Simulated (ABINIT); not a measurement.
Records of electronic-structure calculations.

```cif
data_cspbf3
_symmetry_space_group_name_H-M 'Pm-3m'
_symmetry_Int_Tables_number 221
_cell_length_a 4.7748
_cell_length_b 4.7748
_cell_length_c 4.7748
_cell_angle_alpha 90.000
_cell_angle_beta 90.000
_cell_angle_gamma 90.000
_cell_volume 108.86
loop_
_atom_site_label
_atom_site_type_symbol
_atom_site_symmetry_multiplicity
_atom_site_Wyckoff_symbol
_atom_site_fract_x
_atom_site_fract_y
_atom_site_fract_z
_atom_site_occupancy
Cs1 Cs 1 b 0.50000 0.50000 0.50000 1
Pb1 Pb 1 a 0.00000 0.00000 0.00000 1
F1 F 3 d 0.50000 0.00000 0.00000 1
_calc_subject 'Quasiparticle gap of CsPbF3 (Pm-3m) in ABINIT'
_calc_method 'RPA screening on PBEsol with spin-orbit coupling, plane waves, norm-conserving pseudopotentials (and 2 further levels or steps)'
_calc_program 'ABINIT 10.8.3'
_calc_settings_of_one_run 'cutoff 36 Ha, PseudoDojo fully relativistic 0.4 stringent, norm-conserving, ngkpt (2, 2, 2), nband 158, ecuteps 3.6 Ha, shiftk (0, 0, 0), symchi 1, awtr 1, frequency ppm, 2×2×2 k-mesh'
_calc_cost '5 runs, 11 min in all on 8 MPI ranks of Arm Neoverse V1, shared host (the runs of this entry)'
_calc_notes 'The program’s warnings: Neglecting <n,k|[Vnl,iqr]|m,k> and nproc spkpt=  >= nkpt= * nsppol=. The cell and positions come from the Crystallography Open Database and are kept as given unless a step says otherwise. Limits: screening head approximate. Only 2 of the mesh’s irreducible points were corrected, so a valley elsewhere could overtake. Bands and cutoff are finite, so the gap is not at the basis limit. The miss can reach some tenths of an eV and take either sign; the mesh is an error of its own. The 2×2×2 mesh is coarse for this cell, which bears on the long-range parts of exchange and screening.'
_calc_pbesol_gap '1.45 eV, direct'
_calc_g0w0_gap_on_the_mesh '3.04 eV'
_calc_gw_settings '2×2×2 mesh, 158 bands, screening to 98 eV, Godby-Needs plasmon pole'
_calc_known_limits 'not at the basis limit; screening head approximate; coarse k mesh'
```

[Paths, hosts, dates, memory and timing lines, banners, echoed tables and standing remarks are left out of the program output.]

[Logs are printed without paths, hosts, clocks, repeated set-up lines and the standing remarks that a program may print on its own settings, such as how far it seeks lower states.]

[Runs of the session that timed out or met a known fault of the program may be left out.]

[Hosts, paths, dates, database ids (printed as entryN), source tags and the programs' standing remarks are cut or masked in the printed files.]

[G0W0 gaps are taken among the corrected bands and points alone; a level outside them can change the order at an edge.]

[Where the unnamed code stands beside ABINIT at settings called matched, ABINIT's density can come from a denser mesh and the files from another edition; pairs whose starting gaps differed by over 0.03 eV were left out, so agreement reads better than it is.]
